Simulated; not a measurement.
**Collinear magnetic orders of EuPd2**

A self-consistent run ends on one state, which hangs on the start. Several orders of EuPd2 are therefore started and their energies compared.

Calculated with an electronic-structure code; PBEsol with U = 6 eV on Eu f; plane-wave spin-polarised DFT, collinear, default PAW files, self-consistent single point.

Most raw output is cut from this account.

## (1) The starting structure

Symmetry: Fd-3m, No. 227, cubic system. The conventional cell has a = 7.771 Å, b = 7.771 Å, c = 7.771 Å, α = 90.00°, β = 90.00°, γ = 90.00°. Eu has 12 Pd at 3.22 Å and 4 Eu at 3.36 Å nearest. Nearest to Pd lie 6 Pd at 2.75 Å and 6 Eu at 3.22 Å. Farther neighbours are not listed.

## (2) Start 1: ferro ++

The density is converged from the given moments; the state reached depends on that start.

All moments start parallel, the simplest order.

input.yaml

```yaml
crystal:
  lattice:
    - [0.0, 3.885494814, 3.885494814]
    - [3.885494814, 0.0, 3.885494814]
    - [3.885494814, 3.885494814, 0.0]
  atoms:
    - { symbol: Eu, position: [0.25, 0.25, 0.25], spin: 7.0 }
    - { symbol: Eu, position: [0.0, 0.0, 0.0], spin: 7.0 }
    - { symbol: Pd, position: [0.625, 0.625, 0.125] }
    - { symbol: Pd, position: [0.625, 0.125, 0.625] }
    - { symbol: Pd, position: [0.625, 0.625, 0.625] }
    - { symbol: Pd, position: [0.125, 0.625, 0.625] }
magnetization:
  spin_polarized: true
kpoints:
  mp_grid: { grid: [8, 8, 8] }
hamiltonian:
  xc: pbesol
  hubbard:
    sites: [{ species: Eu, l: f, u_eff: 6.0 }]
    projectors: ortho-atomic
scf:
  occupations: { method: fermi_dirac, width: 0.05 }
  lower_state_search: "off"
checkpoint:
  write: ground.run
  compress: false
  write_wavefunctions: false
  write_every: 100000
```

Started as:

```bash
> dft run input.yaml --threads 4 --pin off --max-ram 15360MiB --backend cpu --events-out ev --progress --plain --runs-dir out
```

Elapsed: 15 s, on 4 threads of Arm Neoverse V1, shared host; peak memory 0.79 GiB; 53 s of CPU time.

Site moment by atom:

| atom | site moment (μB) |
| --- | --- |
| Eu1 | 6.95 |
| Eu2 | 6.95 |
| Pd3 | -0.04 |
| Pd4 | -0.04 |
| Pd5 | -0.04 |
| Pd6 | -0.04 |

The run ends ferromagnetic, with moments up to 6.95 μB.

## (3) Start 2: antiferro +−

Now an order with opposed moments, at the same cutoff and smearing.

input.yaml: that of step 2 with these lines changed.

```diff
@@ -7,3 +7,3 @@
     - { symbol: Eu, position: [0.25, 0.25, 0.25], spin: 7.0 }
-    - { symbol: Eu, position: [0.0, 0.0, 0.0], spin: 7.0 }
+    - { symbol: Eu, position: [0.0, 0.0, 0.0], spin: -7.0 }
     - { symbol: Pd, position: [0.625, 0.625, 0.125] }
```

Run time: 19 s. Hardware: 4 threads; peak memory 0.76 GiB; 75 s of CPU time.

Site moment by atom:

| atom | site moment (μB) |
| --- | --- |
| Eu1 | 6.90 |
| Eu2 | -6.90 |
| Pd3 | 0.00 |
| Pd4 | 0.00 |
| Pd5 | 0.00 |
| Pd6 | 0.00 |

The run ends antiferromagnetic, with moments up to 6.90 μB, 7.75 meV an atom above the first run in free energy.

## (4) Run 3 (antiferro q=(0,1/2,1/2) +−+−)

Wavevectors q are in fractions of the reciprocal vectors of the first cell as typed.

This order needs a doubled cell of 12 atoms.

input.yaml, the sections that differ from step 3:

```yaml
crystal:
  lattice:
    - [0.0, 3.885494814, 3.885494814]
    - [7.770989628, 0.0, 7.770989628]
    - [7.770989628, 3.885494814, 3.885494814]
  atoms:
    - { symbol: Eu, position: [0.25, 0.0, 0.25], spin: 7.0 }
    - { symbol: Eu, position: [0.25, 0.5, 0.25], spin: -7.0 }
    - { symbol: Eu, position: [0.0, 0.0, 0.0], spin: 7.0 }
    - { symbol: Eu, position: [0.0, 0.5, 0.0], spin: -7.0 }
    - { symbol: Pd, position: [0.625, 0.25, 0.125] }
    - { symbol: Pd, position: [0.625, 0.75, 0.125] }
    - { symbol: Pd, position: [0.625, 0.75, 0.625] }
    - { symbol: Pd, position: [0.625, 0.25, 0.625] }
    - { symbol: Pd, position: [0.625, 0.0, 0.625] }
    - { symbol: Pd, position: [0.625, 0.5, 0.625] }
    - { symbol: Pd, position: [0.125, 0.0, 0.625] }
    - { symbol: Pd, position: [0.125, 0.5, 0.625] }
kpoints:
  mp_grid: { grid: [8, 4, 8] }
# magnetization, hamiltonian, scf, checkpoint: as in step 3
```

Run time: 66 s. Hardware: 4 threads; peak memory 3.3 GiB.

Site moment by atom:

| atom | site moment (μB) |
| --- | --- |
| Eu1 | 6.92 |
| Eu2 | -6.92 |
| Eu3 | 6.92 |
| Eu4 | -6.92 |
| Pd5 | 0.00 |
| Pd6 | 0.00 |
| Pd7 | 0.00 |
| Pd8 | 0.00 |
| Pd9 | 0.01 |
| Pd10 | -0.01 |
| Pd11 | 0.01 |
| Pd12 | -0.01 |

The run ends antiferromagnetic, with moments up to 6.92 μB, 5.12 meV an atom above the first run in free energy.

## (5) Order 4, typed as antiferro q=(0,0,1/2) +−+−

A self-consistent run from these starting moments shows which magnetic state they lead to.

The cell is doubled to 12 atoms to hold this order.

This run holds the same structure in another cell (b 10.990 → 5.495 Å, c 9.517 → 10.990 Å, α 30.0 → 60.0°, β 54.7 → 60.0°).

input.yaml, the sections that differ from step 4:

```yaml
crystal:
  lattice:
    - [0.0, 3.885494814, 3.885494814]
    - [3.885494814, 0.0, 3.885494814]
    - [7.770989628, 7.770989628, 0.0]
  atoms:
    - { symbol: Eu, position: [0.25, 0.25, 0.125], spin: 7.0 }
    - { symbol: Eu, position: [0.25, 0.25, 0.625], spin: -7.0 }
    - { symbol: Eu, position: [0.0, 0.0, 0.0], spin: 7.0 }
    - { symbol: Eu, position: [0.0, 0.0, 0.5], spin: -7.0 }
    - { symbol: Pd, position: [0.625, 0.625, 0.0625] }
    - { symbol: Pd, position: [0.625, 0.625, 0.5625] }
    - { symbol: Pd, position: [0.625, 0.125, 0.3125] }
    - { symbol: Pd, position: [0.625, 0.125, 0.8125] }
    - { symbol: Pd, position: [0.625, 0.625, 0.3125] }
    - { symbol: Pd, position: [0.625, 0.625, 0.8125] }
    - { symbol: Pd, position: [0.125, 0.625, 0.3125] }
    - { symbol: Pd, position: [0.125, 0.625, 0.8125] }
kpoints:
  mp_grid: { grid: [8, 8, 4] }
# magnetization, hamiltonian, scf, checkpoint: as in step 4
```

Wall time 64 s (4 threads); peak memory 2.4 GiB; 4.2 min of CPU time.

The run ends antiferromagnetic, with moments up to 6.93 μB, 3.97 meV an atom above the first run in free energy.

## (6) Run 5 (antiferro q=(0,0,1/2) +−−+)

The cell is doubled to 12 atoms to hold this order.

input.yaml: that of step 5 with these lines changed.

```diff
@@ -8,4 +8,4 @@
     - { symbol: Eu, position: [0.25, 0.25, 0.625], spin: -7.0 }
-    - { symbol: Eu, position: [0.0, 0.0, 0.0], spin: 7.0 }
-    - { symbol: Eu, position: [0.0, 0.0, 0.5], spin: -7.0 }
+    - { symbol: Eu, position: [0.0, 0.0, 0.0], spin: -7.0 }
+    - { symbol: Eu, position: [0.0, 0.0, 0.5], spin: 7.0 }
     - { symbol: Pd, position: [0.625, 0.625, 0.0625] }
```

Elapsed: 62 s, on 4 threads; peak memory 2.4 GiB; 4.1 min of CPU time.

The run ends antiferromagnetic, with moments up to 6.91 μB, 5.88 meV an atom above the first run in free energy.

## (7) Energies of the orders

Lowest of the starts tried; no proof of the ground state. Ranking, by row:

| typed order | final state | order kept | energy over the lowest (meV an atom) | energy (meV a magnetic atom) | largest moment (μB) | net moment (μB a cell) | atoms |
| --- | --- | --- | --- | --- | --- | --- | --- |
| ferro ++ | ferromagnetic | yes | 0 | 0 | 6.951 | 14.2 | 6 |
| antiferro q=(0,0,1/2) +-+- | antiferromagnetic | yes | 3.965 | 11.9 | 6.929 | 0 | 12 |
| antiferro q=(0,1/2,1/2) +-+- | antiferromagnetic | yes | 5.117 | 15.35 | 6.921 | 0 | 12 |
| antiferro q=(0,0,1/2) +--+ | antiferromagnetic | yes | 5.88 | 17.64 | 6.914 | 0 | 12 |
| antiferro +- | antiferromagnetic | yes | 7.752 | 23.25 | 6.905 | 0 | 6 |

## (8) Against a Heisenberg model

Couplings from a run on the lowest state (constrained moments), for some of the shells:

| pair | distance (Å) | mean J (meV) | range within the shell (meV) |
| --- | --- | --- | --- |
| Eu–Eu | 3.36 | 2.27 | 0 |
| Eu–Eu | 5.49 | 0.173 | 0 |
| Eu–Eu | 6.44 | 0.214 | 0 |
| Eu–Eu | 7.77 | 0.0344 | 0 |
| Eu–Eu | 8.47 | 0.0140 | 0 |
| Eu–Eu | 9.52 | 0.0250 | 0 |
| Eu–Eu | 10.09 | 0.0222 | 0 |

With E = −Σ J e·e over ordered pairs, summed pair by pair out to 10.99 Å, the orders cost (meV a magnetic atom):

| typed order | self-consistent | from the couplings |
| --- | --- | --- |
| ferro ++ | 0.0 | 0.0 |
| antiferro q=(0,0,1/2) +-+- | 11.9 | 12.1 |
| antiferro q=(0,1/2,1/2) +-+- | 15.4 | 15.8 |
| antiferro q=(0,0,1/2) +--+ | 17.6 | 18.4 |
| antiferro +- | 23.3 | 24.4 |

## (9) What came out

| Quantity | Value |
| --- | --- |
| lowest state found | ferromagnetic (typed ferro ++) |
| largest site moment in that state | 6.95 μB |
| net moment a cell in that state | 14.2 μB |
| next state | antiferromagnetic, 11.9 meV a magnetic atom higher |

Of the runs that finished, the ferromagnetic state from the start «ferro ++» lies lowest, with moments up to 6.95 μB, 12 meV a magnetic atom below the next, an antiferromagnetic state. The moments on Eu change by no more than 1 % between the orders, so they keep their size. The couplings rank the orders as the self-consistent runs do; the largest miss is 1.11 meV, on an order at 23.3 meV.

What this leaves open: Only free energies at a smearing of 0.05 eV are compared; with states at the Fermi level the differences shift at zero width. Only the starts of this study were tried; further patterns, canted and longer-period orders are not in the ranking. The cell is a computed entry of a database, at its computed volume; whether it is the phase that this substance takes at low temperature was not checked, so the results belong to this structure alone. The program's own search for lower states was off in the run that this rests on. The 4f shell is half filled, so it carries no orbital moment to first order.

[Logs and program files are shortened in this print: banners, set-up blocks, solver, clock and traceback lines can be left out without a mark of their own.]

[Logs are printed without paths, hosts, clocks, repeated set-up lines and the standing remarks that a program may print on its own settings, such as how far it seeks lower states.]

[Hosts, paths, dates, database ids (printed as entryN), source tags and the programs' standing remarks are cut or masked in the printed files.]

[Where a cell is said to come from a database of computed structures, the database is the Materials Project.]
